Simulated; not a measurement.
# AlP (F-43m): modes against uniaxial strain along [110]

Wanted: the shifts of the zone-centre modes of AlP (F-43m) with strain.

Main program and level: unnamed code; DFT LDA, scalar-relativistic, plane waves, PAW; PAW set soft_1.

The database entry behind the starting cell differs from later determinations by our own check (0.1 to 0.3 % short, probably kX units), so it need not match the best structure at ambient conditions.

**1. Starting point**

The structure is cubic, space group F-43m (No. 216). Conventional cell: a = 5.451 Å, b = 5.451 Å, c = 5.451 Å, α = 90.00°, β = 90.00°, γ = 90.00°. Nearest to Al lie 4 P at 2.36 Å. Nearest to P lie 4 Al at 2.36 Å. Farther neighbours are not listed.

**2. Relaxation**

The cell and atoms are relaxed, since residual forces and stress would shift the frequencies.

input.yaml

```yaml
crystal:
  lattice:
    - [0.0, 2.7255, 2.7255]
    - [2.7255, 0.0, 2.7255]
    - [2.7255, 2.7255, 0.0]
  atoms:
    - { symbol: Al, position: [0.0, 0.0, 0.0] }
    - { symbol: P, position: [0.75, 0.75, 0.75] }
kpoints:
  mp_grid: { grid: [8, 8, 8] }
hamiltonian:
  xc: lda
  pseudopotentials: { kind: paw, paw: { folder: soft_1 }, xc_functional: pbe }
scf:
  occupations: { method: gaussian, width: 0.02 }
output:
  forces: true
  stress: true
  eigenvalues: true
relax:
  adjacent_minimum: "off"
  f_tol: 0.005
  max_steps: 80
  cell: { stress_tol: 0.05 }
```

On the command line:

```console
> dft run input.yaml --threads 4 --pin off --max-ram 10240MiB --backend cpu --events-out ev --progress --plain --runs-dir out
```

Numbers of over 12 decimals in the logs are rounded to 6 here.

Output:

```text
Engine: dft, aarch64-unknown-linux-gnu
Pseudopotentials: kind: paw
Pseudopotential: Al, paw, valence charge 3, recommended cutoff 420 eV (normal), soft_1/Al.paw
Pseudopotential: P, paw, valence charge 5, recommended cutoff 420 eV (normal), soft_1/P.paw
Functional definition: SPW92
  exchange = slater_x
  correlation = pw_c
Crystal: 2 atoms, lattice volume = 40.492 Å³
Basis set: ecut = 420 eV, 749 PW (Γ)
Bands: 8, of which v1, the nominal top of the filled ones, is band 4 counted from 1 (3 counted from 0)
Symmetry: 24 space group operations
Space group: F-43m (ITA 216), of the structure as read, at distance tolerance 3.4e-5 Å
k-points: 29 of 512 (time reversal used)
Non-local potential: Al, projectors of the file, l = 0: 2, l = 1: 2, l = 2: 1
Non-local potential: P, projectors of the file, l = 0: 2, l = 1: 2, l = 2: 1
PAW form: soft (Blöchl's): semilocal exchange-correlation on the pseudo side does not see the compensation charge
PAW frozen core: Al, regenerated for the run's functional, and the local potential with it (the file was generated under x = pbe(κ = 0.804, μ = 0.219515), c = pbe(β = 0.066725))
PAW frozen core: P, regenerated for the run's functional, and the local potential with it (the file was generated under x = pbe(κ = 0.804, μ = 0.219515), c = pbe(β = 0.066725))
PAW one-centre angular grid: Al, 110 points (default); XC on 64 Gauss nodes
PAW one-centre angular grid: P, 110 points (default); XC on 64 Gauss nodes
Initial density: superposition of atomic densities (chi_scale 0.1, normalization cell, long waves kept (reshape's long-wave potential 0.00 eV rms))
Initial wavefunctions: pseudopotential atomic-orbital guess
Functional: x = slater, c = lda
SCF iter   1: F=—  HF=-1240.417990 eV  |F-HF|=—  |Δ(HF+E_count)|=         —  Δρ=4.47e-2  dr2=1.06e0  ethr=3.10e-3  ⟨swp⟩=6.4  Hψ=2305  notcnv=0
preconditioner: auto → none  [insulator: Δε(μ)=2.144 eV  Ē_g=10.197 eV  σ=0.020 eV  W_gap=1.00  n_scr=8 (ndim 8)  ℏωp=16.5 eV  f_vac=0.000  D(μ)=0.00/eV (n_scr^D=0)  ε∞_Penn≈3.6]
SCF iter   2: F=—  HF=-1240.071000 eV  |F-HF|=—  |Δ(HF+E_count)|=   3.47e-1  Δρ=1.79e-2  dr2=9.11e-2  ethr=3.10e-3  ⟨swp⟩=3.4  Hψ=750  notcnv=0
SCF iter   3: F=—  HF=-1240.042629 eV  |F-HF|=—  |Δ(HF+E_count)|=   2.84e-2  Δρ=5.96e-3  dr2=1.13e-2  ethr=1.14e-3  ⟨swp⟩=2.1  Hψ=348  notcnv=0
SCF iter   4: F=—  HF=-1240.039156 eV  |F-HF|=—  |Δ(HF+E_count)|=   3.47e-3  Δρ=5.13e-4  dr2=1.10e-4  ethr=1.41e-4  ⟨swp⟩=2.9  Hψ=388  notcnv=0
SCF iter   5: F=—  HF=-1240.039133 eV  |F-HF|=—  |Δ(HF+E_count)|=   2.36e-5  Δρ=4.45e-5  dr2=8.83e-7  ethr=1.37e-6  ⟨swp⟩=2.7  Hψ=355  notcnv=0
SCF iter   6: F=—  HF=-1240.039133 eV  |F-HF|=—  |Δ(HF+E_count)|=   2.49e-7  Δρ=1.56e-5  dr2=7.41e-8  ethr=1.25e-9  ⟨swp⟩=7.9  Hψ=1525  notcnv=0
SCF iter   7: F=-1240.039133 eV  HF=-1240.039133 eV  |F-HF|=3.72e-10  |Δ(HF+E_count)|=   2.34e-8  Δρ=1.45e-6  dr2=8.03e-10  ethr=9.27e-10  ⟨swp⟩=3.0  Hψ=860  notcnv=0
SCF 1 converged in 7 iterations: F = -1240.039133 eV  dr2 = 8.03e-10
  greatest PAW one-centre occupation: 0.770 electrons in one spin orbital (limit 2), on the P atom at site 1 (counted from 0), in its partial waves of l = 0
relax step   1: F+E_penalty+E_count = -1240.03913304 eV  Δ(F+E_penalty+E_count) = +0.000e0 eV  max|allowed force component| = 1.758e-16 eV/Å  Δτ_max = 0.0000 Å  P = -0.831 GPa  Ω = 40.492 Å³  (7 SCF iters, dr2 threshold 1.00e-7 eV, accepted)
Crystal: 2 atoms, lattice volume = 40.212 Å³
Initial density: handed on by an earlier stage of this run
Initial wavefunctions: those handed on with the density
iter 1 solved again at ethr=1.44e-6 eV; its pass at ethr=3.10e-3 eV (dr2=1.16e-4 eV) is discarded
SCF iter   1: F=—  HF=-1240.040131 eV  |F-HF|=—  |Δ(HF+E_count)|=         —  Δρ=4.18e-4  dr2=1.17e-4  ethr=1.44e-6  ⟨swp⟩=2.4  Hψ=2245  notcnv=0
preconditioner: auto → none  [insulator: Δε(μ)=1.431 eV  Ē_g=9.942 eV  σ=0.020 eV  W_gap=1.00  n_scr=8 (ndim 8)  ℏωp=16.6 eV  f_vac=0.000  D(μ)=0.00/eV (n_scr^D=0)  ε∞_Penn≈3.8]
SCF iter   2: F=—  HF=-1240.040087 eV  |F-HF|=—  |Δ(HF+E_count)|=   4.42e-5  Δρ=1.38e-4  dr2=8.42e-6  ethr=1.44e-6  ⟨swp⟩=2.3  Hψ=352  notcnv=0
SCF iter   3: F=—  HF=-1240.040083 eV  |F-HF|=—  |Δ(HF+E_count)|=   3.95e-6  Δρ=3.72e-5  dr2=6.96e-7  ethr=1.05e-7  ⟨swp⟩=2.0  Hψ=327  notcnv=0
SCF iter   4: F=-1240.040083 eV  HF=-1240.040083 eV  |F-HF|=9.11e-9  |Δ(HF+E_count)|=   3.10e-7  Δρ=7.74e-6  dr2=1.80e-8  ethr=2.50e-9  ⟨swp⟩=6.6  Hψ=1353  notcnv=0
SCF 2 converged in 4 iterations: F = -1240.040083 eV  dr2 = 1.80e-8
relax step   2: F+E_penalty+E_count = -1240.04008281 eV  Δ(F+E_penalty+E_count) = -9.498e-4 eV  max|allowed force component| = 4.395e-17 eV/Å  Δτ_max = 0.0000 Å  P = -0.220 GPa  Ω = 40.212 Å³  energy of the carried Pulay correction = +2.813e-5 eV  (4 SCF iters, dr2 threshold 2.00e-7 eV, accepted)
Crystal: 2 atoms, lattice volume = 40.112 Å³
iter 1 solved again at ethr=1.87e-7 eV; its pass at ethr=3.10e-3 eV (dr2=1.50e-5 eV) is discarded
SCF iter   1: F=—  HF=-1240.040167 eV  |F-HF|=—  |Δ(HF+E_count)|=         —  Δρ=1.51e-4  dr2=1.51e-5  ethr=1.87e-7  ⟨swp⟩=2.4  Hψ=2207  notcnv=0
preconditioner: auto → none  [insulator: Δε(μ)=1.421 eV  Ē_g=9.952 eV  σ=0.020 eV  W_gap=1.00  n_scr=8 (ndim 8)  ℏωp=16.6 eV  f_vac=0.000  D(μ)=0.00/eV (n_scr^D=0)  ε∞_Penn≈3.8]
SCF iter   2: F=—  HF=-1240.040161 eV  |F-HF|=—  |Δ(HF+E_count)|=   5.72e-6  Δρ=5.14e-5  dr2=1.13e-6  ethr=1.87e-7  ⟨swp⟩=2.2  Hψ=349  notcnv=0
SCF iter   3: F=-1240.040160 eV  HF=-1240.040160 eV  |F-HF|=5.95e-8  |Δ(HF+E_count)|=   5.35e-7  Δρ=1.40e-5  dr2=9.73e-8  ethr=1.51e-9  ⟨swp⟩=6.9  Hψ=1404  notcnv=0
SCF 3 converged in 3 iterations: F = -1240.040160 eV  dr2 = 9.73e-8
relax step   3: F+E_penalty+E_count = -1240.04016041 eV  Δ(F+E_penalty+E_count) = -7.760e-5 eV  max|allowed force component| = 6.476e-17 eV/Å  Δτ_max = 0.0000 Å  P = +0.003 GPa  Ω = 40.112 Å³  energy of the carried Pulay correction = +3.821e-5 eV  (3 SCF iters, dr2 threshold 1.21e-7 eV, accepted)
Initial wavefunctions: pseudopotential atomic-orbital guess (no wavefunctions were taken with the density)
iter 1 solved again at ethr=4.15e-7 eV; its pass at ethr=3.10e-3 eV (dr2=3.32e-5 eV) is discarded
SCF iter   1: F=—  HF=-1240.040119 eV  |F-HF|=—  |Δ(HF+E_count)|=         —  Δρ=1.46e-5  dr2=9.30e-8  ethr=4.15e-7  ⟨swp⟩=3.3  Hψ=3086  notcnv=0
preconditioner: auto → none  [insulator: Δε(μ)=1.419 eV  Ē_g=9.951 eV  σ=0.020 eV  W_gap=1.00  n_scr=8 (ndim 8)  ℏωp=16.6 eV  f_vac=0.000  D(μ)=0.00/eV (n_scr^D=0)  ε∞_Penn≈3.8]
SCF iter   2: F=—  HF=-1240.040120 eV  |F-HF|=—  |Δ(HF+E_count)|=   3.83e-7  Δρ=7.60e-6  dr2=1.61e-8  ethr=1.16e-9  ⟨swp⟩=2.7  Hψ=361  notcnv=0
SCF iter   3: F=—  HF=-1240.040120 eV  |F-HF|=—  |Δ(HF+E_count)|=   5.49e-9  Δρ=1.77e-6  dr2=2.02e-9  ethr=2.01e-10  ⟨swp⟩=2.2  Hψ=321  notcnv=0
SCF iter   4: F=—  HF=-1240.040120 eV  |F-HF|=—  |Δ(HF+E_count)|=  6.76e-10  Δρ=2.97e-7  dr2=2.20e-11  ethr=2.53e-11  ⟨swp⟩=2.6  Hψ=341  notcnv=0
SCF iter   5: F=-1240.040120 eV  HF=-1240.040120 eV  |F-HF|=0.00e0  |Δ(HF+E_count)|=  3.18e-12  Δρ=3.69e-8  dr2=5.55e-13  ethr=1.00e-12  ⟨swp⟩=6.8  Hψ=1214  notcnv=0
SCF 4 converged in 5 iterations: F = -1240.040120 eV  dr2 = 5.55e-13
relax step   4: F+E_penalty+E_count = -1240.04011971 eV  Δ(F+E_penalty+E_count) = +4.070e-5 eV  max|allowed force component| = 6.245e-17 eV/Å  Δτ_max = 0.0000 Å  P = +0.001 GPa  Ω = 40.112 Å³  stress off target by 1.42e-3 GPa  SCF on the basis re-selected at this cell (its energy is not comparable with the rows above)  (5 SCF iters)
basis re-selected at this cell: Δ(F+E_penalty+E_count) = +4.070e-5 eV, ΔP = -0.001 GPa vs the last step (what re-selecting the basis moved, of the pressure what is left beyond the Pulay correction that the steps carried, after the strain that the cell walked since its last selection, with what the two solves' SCF thresholds leave and, on support functions, any second-order correction that the steps lacked; it is no m [...]
SCF converged after 5 iterations
Free energy (F): -1240.040120 eV
Harris-Foulkes:  -1240.040120 eV  (|F-HF|=0.00e0)
Internal energy: -1240.040120 eV  (E = F + TS)
E sigma→0 (E₀):  -1240.040120 eV
Fermi energy:    5.702129 eV
--- Per-component energies (eV) ---
  E_band       = 3.987774
  E_kinetic    = 92.577054
  E_local      = -78.920864  (includes V_loc(G=0)·N_el)
  E_nonlocal   = 44.634650
  E_hartree    = 24.620898
  E_xc         = -110.043375
  E_vxc        = -91.315280  (∫ρ·V_xc dr)
  E_paw        = -974.659608  (= ΣΔE_a)
  E_vpaw       = -12.229575  (= ΣTr[D̂ρ^β])
  E_aug_tail   = -0.000004  (compensation charges beyond the density's cutoff)
  E_ewald      = -238.421940
  E_core_change = 0.173068  (= ΣΔE_core)
  E_smearing   = -0.000000  (= −TS)
  E_closure    = 0.000000  (closes the sum)
  Σ components = -1240.040120   (vs F -1240.040120, Δ=0.00e0)
--- Forces (eV/Å), atoms counted from 1 ---
  atom   1  Al     0.00000000     0.00000000     0.00000000
  atom   2  P      0.00000000    -0.00000000    -0.00000000
  max |Σ_I F_I| component: 1.85e-17 eV/Å
--- Stress (GPa, compression-positive) ---
        0.001417       0.000000       0.000000
        0.000000       0.001417       0.000000
       -0.000000       0.000000       0.001417
  P = ⅓ Tr σ = 0.0014 GPa (0.014 kbar)
--- Band table (eV; the first three rows and the last of 29) ---
  k-point 0: bands = ["-6.5965", "4.9928", "4.9928", "4.9928", "8.2183", "9.4871", "9.4871", "9.4871"]
  k-point 1: bands = ["-6.4206", "3.7409", "4.8414", "4.8414", "8.6304", "9.7737", "9.7737", "10.0205"]
  k-point 2: bands = ["-5.9244", "1.7580", "4.5426", "4.5426", "8.2298", "10.0750", "10.0750", "11.8605"]
  k-point 28: bands = ["-4.1317", "-0.0005", "1.7305", "2.0980", "9.2124", "10.9025", "11.0096", "11.2927"]
--- Relaxed structure (3 steps of the walk, 3 accepted, 1 SCFs on fresh bases) ---
  F+E_penalty+E_count = -1240.04011971 eV   max|allowed force component| = 6.245e-17 eV/Å   (the final SCF, on the basis selected at the relaxed cell)
  cell:  # Å, volume = 40.1120 Å³
    - [0, 2.716949, 2.716949]
    - [2.716949, 0, 2.716949]
    - [2.716949, 2.716949, 0]
  atoms:
    - { symbol: Al, position: [0, 0, 0] }
    - { symbol: P, position: [0.750000, 0.750000, 0.750000] }
```

Wall time 1.4 s (4 threads of Arm Neoverse V2, shared host); peak memory 0.29 GiB; 4.7 s of CPU time.

Relaxation path:

| step | energy less that of the first step (eV) | largest force component (eV/Å) | pressure (GPa) | volume (Å³) |
| --- | --- | --- | --- | --- |
| 1 | 0.0000 | 0.0000 | -0.83 | 40.49 |
| 2 | -0.0010 | 0.0000 | -0.22 | 40.21 |
| 3 | -0.0010 | 0.0000 | 0.00 | 40.11 |
| 4* | -0.0010 | 0.0000 | 0.00 | 40.11 |

Relaxation steps marked * repeat the geometry before them on a plane-wave basis chosen anew for their cell, so energy and pressure can jump there.

The run keeps the 24 symmetry operations that it works with, so distortions that break them were not tested.

| conventional cell, symmetrised | before | after | change |
| --- | --- | --- | --- |
| a (Å) | 5.451 | 5.434 | -0.3 % |
| b (Å) | 5.451 | 5.434 | -0.3 % |
| c (Å) | 5.451 | 5.434 | -0.3 % |
| volume (Å³/atom) | 20.25 | 20.06 | -0.9 % |

The relaxed structure:

```
Al P
1.0
     0.00000    2.71695    2.71695
     2.71695    0.00000    2.71695
     2.71695    2.71695    0.00000
Al P
1 1
Cartesian
  0.0000 0.0000 0.0000
  4.0754 4.0754 4.0754
```

Numbers from this step:

```yaml
pressure: 0.001417 GPa
gap_on_the_k_mesh: 1.419 eV
volume_per_atom: 20.06 Å³
```

In this step the volume went from 20.25 to 20.06 Å³/atom.

**3. Tight relaxation**

A first tight relaxation and response on 8×8×8 k points, not shown, drew a warning on the mesh, so the tight relaxation is repeated on 12×12×12 points.

input.yaml

```yaml
crystal:
  lattice:
    - [0.0, 2.7169490149, 2.7169490149]
    - [2.7169490149, 0.0, 2.7169490149]
    - [2.7169490149, 2.7169490149, 0.0]
  atoms:
    - { symbol: Al, position: [0.0, 0.0, 0.0] }
    - { symbol: P, position: [0.75, 0.75, 0.75] }
kpoints:
  mp_grid: { grid: [12, 12, 12] }
hamiltonian:
  xc: lda
  pseudopotentials: { kind: paw, paw: { folder: soft_1 }, xc_functional: pbe }
scf:
  occupations: { method: fixed }
output:
  forces: true
  stress: true
  eigenvalues: true
  write_density: true
  write_potential: true
  elf: true
  volumetric_format: npy
relax:
  adjacent_minimum: "off"
  f_tol: 0.001
  max_steps: 60
  cell: { stress_tol: 0.01 }
```

Output:

```text
[...]
Crystal: 2 atoms, lattice volume = 40.112 Å³
Basis set: ecut = 420 eV, 749 PW (Γ)
Bands: 8, of which v1, the nominal top of the filled ones, is band 4 counted from 1 (3 counted from 0)
Symmetry: 24 space group operations
[...]
k-points: 72 of 1728 (time reversal used)
[...]
P = ⅓ Tr σ = -0.0036 GPa (-0.036 kbar)
--- Band table (eV; the first three rows and the last of 72) ---
[...]
--- Relaxed structure (1 steps of the walk, 1 accepted, 1 SCFs on fresh bases) ---
[...]
cell:  # Å, volume = 40.1120 Å³
    - [0.0, 2.7169490149, 2.7169490149]
    - [2.7169490149, 0.0, 2.7169490149]
    - [2.7169490149, 2.7169490149, 0.0]
  atoms:
    - { symbol: Al, position: [0.0, 0.0, 0.0] }
    - { symbol: P, position: [0.750000, 0.750000, 0.750000] }
[key lines of the parts left out:]
SCF converged after 5 iterations
Free energy (F): -1240.041252 eV
Fermi energy:    4.991891 eV
```

Wall time 1.8 s (4 threads); peak memory 0.32 GiB; 6.5 s of CPU time.

Little changed from the start: no atom moved by 0.005 Å and no cell edge by 0.1 %.

This step gave:

```
pressure : -0.003553 GPa
```

ELF in the ac plane of a cell with a along [110], b along [-110] and c along [001] of the cube at fractional y = 0.000, with atoms of Al and P within 0.2 Å of it. It is the smooth field of the valence electrons, not physical close to the nuclei.

Ten even steps from '_' (0.02) to '@' (0.92), each cell a mean:
```
____::====--====::______..--==----==--..__
..::::....__....::::....::::..____..::::..
----::__________::------::..________..::--
::....__________....::::..____________..::
__________________________________________
________......________________....________
______::==++==::__________..--++++--..____
____::++##%%##++::______..==**%%%%**==..__
__::++##########++::__..--**########**--..
..==####--..--####==..::**##++....++##**::
--**@@%%::__::%%@@**--++%%@@++____**@@%%==
--%%@@@@##--##@@@@%%--++@@@@@@==++@@@@@@++
..**@@@@@@%%@@@@@@++..--%%@@@@%%%%@@@@%%::
--..##%%######%%**..--..==%%%%####%%%%==..
```
Columns run along a (7.7 Å), rows up along c (5.4 Å), edges of the conventional cell, whose origin can differ from the input's. Atoms in or near the plane, at fractional coordinates: Al at (0.50, 0.00), Al at (0.00, 0.00), P at (0.75, 0.25), P at (0.25, 0.25).

Electrostatic potential energy in the ac plane of a cell with a along [110], b along [-110] and c along [001] of the cube at fractional y = 0.000, with atoms of Al and P within 0.2 Å of it. With pseudopotentials it is smooth inside the atoms' cores, unlike the true potential.

Values in eV, 8 rows by 16 columns, each cell a mean:
```
 -2  -8   3   8   8   5  -5  -5  -2  -8   3   8   8   5  -5  -5
  0   4   7   9   9   8   6   1   0   4   7   9   9   8   6   1
  9   9   9   9   9   9   9   9   9   9   9   9   9   9   9   9
 10  10   9   8   8   9   9  10  10  10   9   8   8   9   9  10
 10   9   5  -4  -6   2   8  10  10   9   5  -4  -6   2   8  10
  8   6 -11 -39 -42 -23   3   8   8   6 -11 -39 -42 -23   3   8
 -4   0  -8 -33 -37 -17   1  -3  -4   0  -8 -33 -37 -17   1  -3
  4  -9   1   2   2   3  -7  -1   4  -9   1   2   2   3  -7  -1
```
Columns run along a (7.7 Å; values clipped at the 3rd and 97th percentile), rows up along c (5.4 Å), edges of the conventional cell, whose origin can differ from the input's. Atoms in or near the plane, at fractional coordinates: Al at (0.50, 0.00), Al at (0.00, 0.00), P at (0.75, 0.25), P at (0.25, 0.25).

Valence density in the ac plane of a cell with a along [110], b along [-110] and c along [001] of the cube at fractional y = 0.000, with atoms of Al and P within 0.2 Å of it. It is the smooth field of the valence electrons, not physical close to the nuclei.

Values in e/Å³, 8 rows by 16 columns, each cell a mean:
```
0.10 0.13 0.12 0.09 0.08 0.11 0.14 0.11 0.10 0.13 0.12 0.09 0.08 0.11 0.14 0.11
0.15 0.11 0.06 0.03 0.03 0.04 0.09 0.14 0.15 0.11 0.06 0.03 0.03 0.04 0.09 0.14
0.06 0.05 0.04 0.03 0.03 0.03 0.05 0.06 0.06 0.05 0.04 0.03 0.03 0.03 0.05 0.06
0.03 0.04 0.06 0.10 0.11 0.08 0.04 0.03 0.03 0.04 0.06 0.10 0.11 0.08 0.04 0.03
0.04 0.08 0.23 0.44 0.48 0.30 0.12 0.05 0.04 0.08 0.23 0.44 0.48 0.30 0.12 0.05
0.10 0.22 0.53 0.47 0.36 0.59 0.31 0.12 0.10 0.22 0.53 0.47 0.36 0.59 0.31 0.12
0.19 0.36 0.67 0.63 0.53 0.73 0.46 0.23 0.19 0.36 0.67 0.63 0.53 0.73 0.46 0.23
0.09 0.24 0.35 0.38 0.38 0.37 0.29 0.12 0.09 0.24 0.35 0.38 0.38 0.37 0.29 0.12
```
Columns run along a (7.7 Å), rows up along c (5.4 Å), edges of the conventional cell, whose origin can differ from the input's. Atoms in or near the plane, at fractional coordinates: Al at (0.50, 0.00), Al at (0.00, 0.00), P at (0.75, 0.25), P at (0.25, 0.25).

The forces vanish by symmetry and the pressure is -0.004 GPa, within the tolerances set. The cell now holds 20.06 Å³/atom.

(Continued in part 2 of 3.)

[Logs are printed without paths, hosts, clocks, repeated set-up lines and the standing remarks that a program may print on its own settings, such as how far it seeks lower states.]

[Hosts, paths, dates, database ids (printed as entryN), source tags and the programs' standing remarks are cut or masked in the printed files.]
